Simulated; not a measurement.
# Li_Si in SiO2 (P3_121), charge 0, part 2 of 2

Wanted: the geometry of Li_Si at charge 0 in SiO2 (P3_121), and the states that it brings. We take a cell of 72 host atoms with 1 Si taken out and 1 Li put in.

Plane-wave PAW DFT, r2SCAN; relaxation and single points of a defect supercell.

So far: The structure; Geometry, r2SCAN.

### Step 3. Levels and charges at this geometry

Level of this step: plane-wave PAW DFT, r2SCAN; single point of a neutral defect supercell on the structure relaxed with r2SCAN; PAW set soft_1.

Defect states can disperse in a cell of this size, so the energy is taken again at a 2×2×2 shifted mesh, on the relaxed structure. This run also reports how far each state near the gap is spread, and the spin density at the nuclei.

The sampling is now a 2×2×2 shifted mesh.

Input file q0_M1.point/input.yaml:

```yaml
crystal:
  checkpoint: "../q0_M1.relax.run"
  host: checkpoint
basis:
  ecutwfc: 500
  xc_grid: 2
hamiltonian:
  xc: r2scan
  pseudopotentials: { kind: paw, paw: { folder: soft_1 } }
kpoints:
  mp_grid: { grid: [2, 2, 2], shift: [0.5, 0.5, 0.5] }
magnetization:
  spin_polarized: true
  initial_magnetization: 1
  spin_locking: { lock_magnetization: hard }
scf:
  occupations: { method: fermi_dirac, width: 0.01 }
  max_iter: 100
output:
  forces: true
  eigenvalues: true
  charged_corrections:
    epsilon: [2.49, 2.49, 2.52]
    static_epsilon: [4.64, 4.64, 4.86]
    defect_position: [0.265514, 0.265514, 0.5]
  eigenstates: { localisation: true }
  populations: true
  efg: {}
checkpoint:
  read: "../q0_M1.relax.run"
  write: "../q0_M1.point.run"
  compress: false
  write_wavefunctions: false
  write_every: 100000
```

On the command line:

```sh
dft run input.yaml --threads 4 --pin off --max-ram 15073MiB --backend cpu --events-out ev --progress --plain --runs-dir out
```

Numbers of over 12 decimals in the logs are rounded to 6 here.

The log of the run:

```text
[...]
crystal.checkpoint: the structure is that of <dir>, a `relax` run, at its step 11: its result, under r2scan at a charge of 0 e; 72 atoms read, 0 with a starting moment; crystal.structure_sha256 for this input is
[...]
Crystal: 72 atoms, lattice volume = 908.797 Å³
Basis set: ecut = 500 eV, 23025 PW (Γ), exchange–correlation on 144×144×160 points (8 copies of the dense FFT grid, shifted against one another)
Bands: 264, of which v1, the nominal top of the filled ones, is band 192 counted from 1 (191 counted from 0)
Symmetry: 1 space group operations
[...]
k-points: 4 of 8 (time reversal used)
[...]
Stability of the state it starts from, as read at its close in the collinear treatment: not read, because the mixer in use, unlike msr1, does not test its closes by its own steps (another_mixer); its run was given moments
Starting moments: Σ|m| = 1 μB on 72 of 72 sites; this step starts from the density that it was given
[...]
SCF iter   9: F=-42277.309913 eV  HF=-42277.309913 eV  |F-HF|=1.26e-8  |Δ(HF+E_count)|=   7.76e-8  Δρ=2.73e-6 (↑2.23e-6 ↓2.73e-6)  dr2=9.20e-8  dr2_τ=7.33e-10  dr2_m=4.68e-9  M=1.000 μB ∫|m|=3.264 μB  ethr=2.61e-11  ⟨swp⟩=8.1  Hψ=8217  notcnv=0
SCF 1 converged in 9 iterations: F = -42277.309913 eV  dr2 = 9.20e-8
[...]
this state was not tested for a lower state beside it, because the mixer in use, unlike msr1, does not test its closes by its own steps (another_mixer; see scf.mixing.algorithm and scf.lower_state_search)
SCF converged after 9 iterations
Magnetization: 1.0000 μB (192.0000 up, 191.0000 down)
Absolute magnetization: 3.2636 μB (∫|ρ↑−ρ↓|, with the PAW one-centre terms)
[...]
Per-site moments (μB) at R_I (Å): [(-1.9228963387424034e-5, 0.665820), (-0.00195174, 0.662692), (1.9030547601779493e-5, 0.663710), [... 69 left out ...]
Free energy (F): -42277.309913 eV
[...]
Internal energy: -42277.309913 eV  (E = F + TS)
E sigma→0 (E₀):  -42277.309913 eV
Fermi energy:    3.011731 (↑ 2.661917, ↓ 3.013330) eV
[...]
--- Forces (eV/Å), atoms counted from 1 ---
  atom   1  Si    -0.00013054    -0.00283946    -0.00457310
  atom   2  Si     0.00524017    -0.01041918     0.00514920
  [... 1 atom left out ...]
  atom   4  O      0.00778667     0.00287525     0.00898693
  [... 4 atoms left out ...]
  atom   9  O      0.00553308    -0.00215744     0.00059237
  atom  10  Li    -0.00752841    -0.00861670    -0.00019974
  [... 1 atom left out ...]
  atom  12  Si     0.01054589    -0.01577620    -0.00071472
  [... 1 atom left out ...]
  atom  14  O     -0.00025705     0.00011368     0.00551604
  [... 1 atom left out ...]
  atom  16  O     -0.01100352     0.01268574    -0.00599304
  [... 13 atoms left out ...]
  atom  30  Si     0.00420651    -0.00393623     0.00156577
  [... 7 atoms left out ...]
  atom  38  Si     0.00039576    -0.00588981     0.00490659
  [... 6 atoms left out ...]
  atom  45  O     -0.01569493    -0.00082600     0.00549549
  [... 27 atoms left out ...]
  max |Σ_I F_I| component: 3.20e-3 eV/Å
--- PAW observables at the nuclei: V_zz in 10²¹ V/m², potentials from the cell's mean, atoms counted from 1 ---
  [... 2 lines on atoms farther from the defect left out ...]
  atom   2  Si V_zz =    -2.557638   η = 0.1016   by run symmetry: allowed
            electrostatic potential = -1354.438205 V   contact ρ = 12845.878410 e/Å³   contact ρ_s (e/Å³): all electrons -0.224446, valence -0.217471
  [... 2 lines on atoms farther from the defect left out ...]
  atom   4  O  V_zz =   +11.445170   η = 0.7239   by run symmetry: allowed
[...]
atom   9  O  V_zz =   +23.047059   η = 0.4784   by run symmetry: allowed
[...]
atom  10  Li V_zz =    +0.087289   η = 0.3146   by run symmetry: allowed
[...]
atom  12  Si V_zz =    -2.721934   η = 0.1031   by run symmetry: allowed
[...]
atom  14  O  V_zz =   +22.078842   η = 0.4963   by run symmetry: allowed
[...]
atom  16  O  V_zz =   +10.634343   η = 0.7776   by run symmetry: allowed
[...]
atom  30  Si V_zz =    -1.588102   η = 0.5663   by run symmetry: allowed
[...]
atom  38  Si V_zz =    -1.633052   η = 0.8066   by run symmetry: allowed
[...]
atom  45  O  V_zz =    +8.799083   η = 0.1528   by run symmetry: allowed
[...]
--- Band table (eV; the first three rows and the last of 8) ---
[...]
[... further k-points left out ...]
--- Löwdin populations: 72 sites ---
  site symbol       q [e]    m [muB]
     0     Si      2.1982    -0.0002
     1     Si      2.2358    -0.0175
  [... 1 atom left out ...]
     3      O      6.6898     0.5146
  [... 4 atoms left out ...]
     8      O      6.4699    -0.8861
     9     Li      2.2218    -0.0040
  [... 1 atom left out ...]
    11     Si      2.2366    -0.0137
  [... 1 atom left out ...]
    13      O      6.4923     0.8542
  [... 1 atom left out ...]
    15      O      6.7037     0.4627
  [... 13 atoms left out ...]
    29     Si      2.2122    -0.0263
  [... 7 atoms left out ...]
    37     Si      2.2116     0.0261
  [... 6 atoms left out ...]
    44      O      6.7852     0.0080
  [... 27 atoms left out ...]
  spilling = 0.013323 (of n_electrons = 383.000000)
```

Run time: 4.8 min. Hardware: 4 threads of Arm Neoverse V1, shared host; peak memory 6.2 GiB.

Under r2SCAN at a 2×2×2 shifted mesh the largest force component on this structure is 0.02 eV/Å.

States next to the filling edge at the first k-point, on the run's own zero (eigenstates.tsv). The participation number counts the atoms that a state is spread over, of 72; bands count from 0.

```
spin  band  energy (eV)  occupation  participation  largest share on  share
down   185        1.704        1.00           29.8                O5   0.06
down   186        1.723        1.00           37.9               O68   0.06
down   187        1.780        1.00           32.7               O70   0.07
down   188        2.173        1.00            4.6                O4   0.34
down   189        2.271        1.00            4.0               O16   0.38
down   190        2.758        1.00            3.5               O16   0.38
down   191        3.269        0.00            2.3               O14   0.64
down   192        3.459        0.00            3.6               O16   0.40
down   193        9.328        0.00           65.7               O61   0.02
down   194        9.978        0.00           53.0               O40   0.04
down   195       10.107        0.00           50.7               O13   0.04
  up   186        1.690        1.00           29.1               O13   0.06
  up   187        1.723        1.00           39.6               O68   0.04
  up   188        1.750        1.00           32.0               O16   0.07
  up   189        1.791        1.00           26.4               O16   0.10
  up   190        1.937        1.00            5.7                O4   0.38
  up   191        2.041        1.00            4.2               O16   0.46
  up   192        3.279        0.00            1.6                O9   0.78
  up   193        9.318        0.00           65.9               O61   0.02
  up   194        9.980        0.00           54.2               O40   0.03
  up   195       10.096        0.00           51.7               O13   0.04
  up   196       10.238        0.00           61.9               O67   0.03
```

Under r2SCAN at the first k-point of a 2×2×2 shifted mesh, the highest filled state is spin down, spread over 4 of 72 atoms, and the lowest empty one, 0.51 eV above it, is spin down, spread over 2 of 72 atoms.

Löwdin populations of the atoms near the centre, and their excess over far atoms of the same element, which can also hold differences between inequivalent host sites (the log counts sites from 0):

```
atom  distance from the centre (Å)  electrons  excess
Li10                          0.19      2.222       -
 O16                          1.68      6.704  -0.087
  O4                          1.72      6.690  -0.101
 O14                          1.97      6.492  -0.298
  O9                          1.99      6.470  -0.321
Si12                          3.01      2.237   0.038
 Si2                          3.04      2.236   0.037
Si30                          3.24      2.212   0.013
```

The largest moments in the atoms' spheres: O9 -0.64, O14 0.61, O4 0.37, O16 0.33, O42 -0.05, O34 0.04 μB.

From the caveats of place-levels on the r2SCAN run of this state at a 2×2×2 shifted mesh, each cut to its opening words:

- charge 0 (1 μB): its displacements don't fall off away from the defect: farther atoms stand 0.05 Å off the host's places
- charge 0 (1 μB): flagged: stability check not made

### Step 4. Results

| Item | Value |
| --- | --- |
| charge | 0 |
| total moment | 1.00 μB, locked in the input |
| energy gained in the first finished relaxation of this state as set up | 3.95 eV, from the randomly displaced start |
| largest displacement from the ideal sites | 0.42 Å |
| neighbours of Li10 | O 1.81, O 1.81, O 1.86, O 1.87, Si 3.12, Si 3.13 Å |
| move of Li10 off its site | 0.18 Å |
| highest filled state at the first k-point | spin down, spread over 4 of 72 atoms |
| lowest empty state at the first k-point | 0.51 eV above it, spin down, spread over 2 of 72 atoms |
| largest moment in an atom's sphere | -0.64 μB on O9; 1 other comes within a tenth of that |

What this shows: At charge 0 the cell relaxes by 3.95 eV from its start (a figure that depends in part on that start) in its first finished relaxation; after the last one (r2SCAN) atoms stand up to 0.42 Å from the ideal sites; at the first k-point the highest filled state is spread over 4 of 72 atoms and the lowest empty one lies 0.51 eV above it. place-levels (r2SCAN) holds charge 0 at 3 μB (lowest) and 1 μB (0.02 eV over the lowest), and puts (+1/0) at 0.58 eV and (0/−1) at 1.81 eV above the valence top, with a gap of 6.60 eV. The energy fell by 3.948 eV from the randomly displaced start; against the sites as typed, O9 ends farthest off, by 0.42 Å, once the mean shift is taken out. Limits: r2SCAN makes the gap too small and tends to spread out bound carriers.

[Logs are printed without paths, hosts, clocks, repeated set-up lines and the standing remarks that a program may print on its own settings, such as how far it seeks lower states.]

[Hosts, paths, dates, database ids (printed as entryN), source tags and the programs' standing remarks are cut or masked in the printed files.]

[A defect's name tells the site on which it was built; relaxed atoms can leave that site.]

[For some hosts the program warned that the k-mesh of the response run may be too coarse for force constants and the static dielectric constant; such warnings are not shown here.]
